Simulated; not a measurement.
# Calculated records

Some values are withheld and marked by numbers in brackets.

**Nb3Br8: which magnetic order is lowest**

It takes space group R-3m (No. 166, trigonal). Conventional cell: a = 7.080 Å, b = 7.080 Å, c = 38.975 Å, α = 90.00°, β = 90.00°, γ = 120.00°. Nearest to Nb lie 6 Br at 2.55 to 2.79 Å. Nearest to Br lie 3 Nb at 2.79 Å. Nearest to Br lie 3 Nb at 2.60 Å. Br has 2 Nb at 2.70 Å nearest. Nearest to Br lie 2 Nb at 2.55 Å. Farther neighbours and most contacts between anions are not listed.

* method: PBEsol with U = 1.5 eV on Nb d; plane-wave spin-polarised DFT, collinear, default PAW files, self-consistent single point (and 2 further levels or steps)
* program: unnamed code
* settings of one run: cutoff 420 eV, 6×6×6 k-mesh, Fermi-Dirac occupations, smearing width 0.05 eV, start orbitals atoms, PAW set soft 2
* cost: 8 runs, 4 min in all on 1 × NVIDIA GB200 with 32 threads of Arm Neoverse V2, shared host (the runs of this entry)
* notes: In doubt: couplings from runs with rigid moments are approximate, which bears on exchange couplings and what follows from them; warnings of the run leave room for a lower electronic state (in some of the runs), so energies may not be the lowest and differences between runs may mislead. Functional: PBEsol with U = 1.5 eV on Nb d. The cell is a database entry; whether it is the phase that this substance takes at low temperature was not checked, so the results belong to this structure alone.
* lowest state found: antiferromagnetic (initial antiferro ++−+−−)
* largest site moment in that state: [1]
* net moment a cell in that state: 0 μB
* next state: ferromagnetic, 13.3 meV a magnetic atom higher

### Magnetic state of Gd2O3 from several starts

The structure is monoclinic, space group C2/m (No. 12). Conventional cell: a = 14.137 Å, b = 3.563 Å, c = 8.762 Å, α = 90.00°, β = 100.06°, γ = 90.00°. Nearest to Gd lie 6 O at 2.23 to 2.52 Å. Nearest to Gd lie 7 O at 2.27 to 2.75 Å. Gd has 7 O at 2.27 to 2.61 Å nearest. Nearest to O lie 5 Gd at 2.29 to 2.52 Å. Nearest to O lie 4 Gd at 2.23 to 2.29 Å. Nearest to O lie 4 Gd at 2.24 to 2.43 Å. Farther neighbours and most contacts between anions are not listed.

| Quantity | Value |
| --- | --- |
| method | PBEsol with U = 6 eV on Gd f; plane-wave spin-polarised DFT, collinear, default PAW files, self-consistent single point (and 2 further levels or steps) |
| program | unnamed code |
| settings of one run | cutoff 420 eV, 8×8×4 k-mesh, Fermi-Dirac occupations, smearing width 0.02 eV, search for lower states off, start orbitals atoms, PAW set soft 2 |
| cost | 6 runs, 3.3 min in all on 1 × NVIDIA GB200 with 32 threads of Arm Neoverse V2, shared host (the runs of this entry) |
| notes | Functional: PBEsol with U = 6 eV on Gd f. The cell is a computed entry of a database, at its computed volume; whether it is the phase that this substance takes at low temperature was not checked, so the results belong to this structure alone. The program’s own search for lower states was off in the run that this rests on. The 4f shell is half filled, so it carries no orbital moment to first order. A coupling run on the lowest state with moments reads a negative rotation (-1.2 meV a cell at q = (-0.50, -0.50, 0.00) of its cell, a point of a coarse mesh), so another order, collinear or not, may lie lower; for orders in the ranking the self-consistent energies outweigh this reading. |
| lowest state found | antiferromagnetic (initial antiferro +−++−−) |
| largest site moment in that state | 6.84 μB |
| net moment a cell in that state | 0 μB |
| next state | antiferromagnetic, 0.110 meV a magnetic atom higher |

Of the runs that finished, the antiferromagnetic state from the start «antiferro +−++−−» lies lowest, with moments up to 6.84 μB, 0.11 meV a magnetic atom below the next, another antiferromagnetic state. The two lowest states lie so close that the mesh, the functional or spin–orbit coupling could swap them.

**Question.** What are the withheld values?

[1] largest site moment in that state (Nb3Br8): 0.168 μB. Of the runs that finished, the antiferromagnetic state from the start «antiferro ++−+−−» lies lowest, with moments up to 0.168 μB, 13 meV a magnetic atom below the next, a ferromagnetic state.

[Hosts, paths, dates, database ids (printed as entryN), source tags and the programs' standing remarks are cut or masked in the printed files.]

[Where a cell is said to come from a database of computed structures, the database is the Materials Project.]
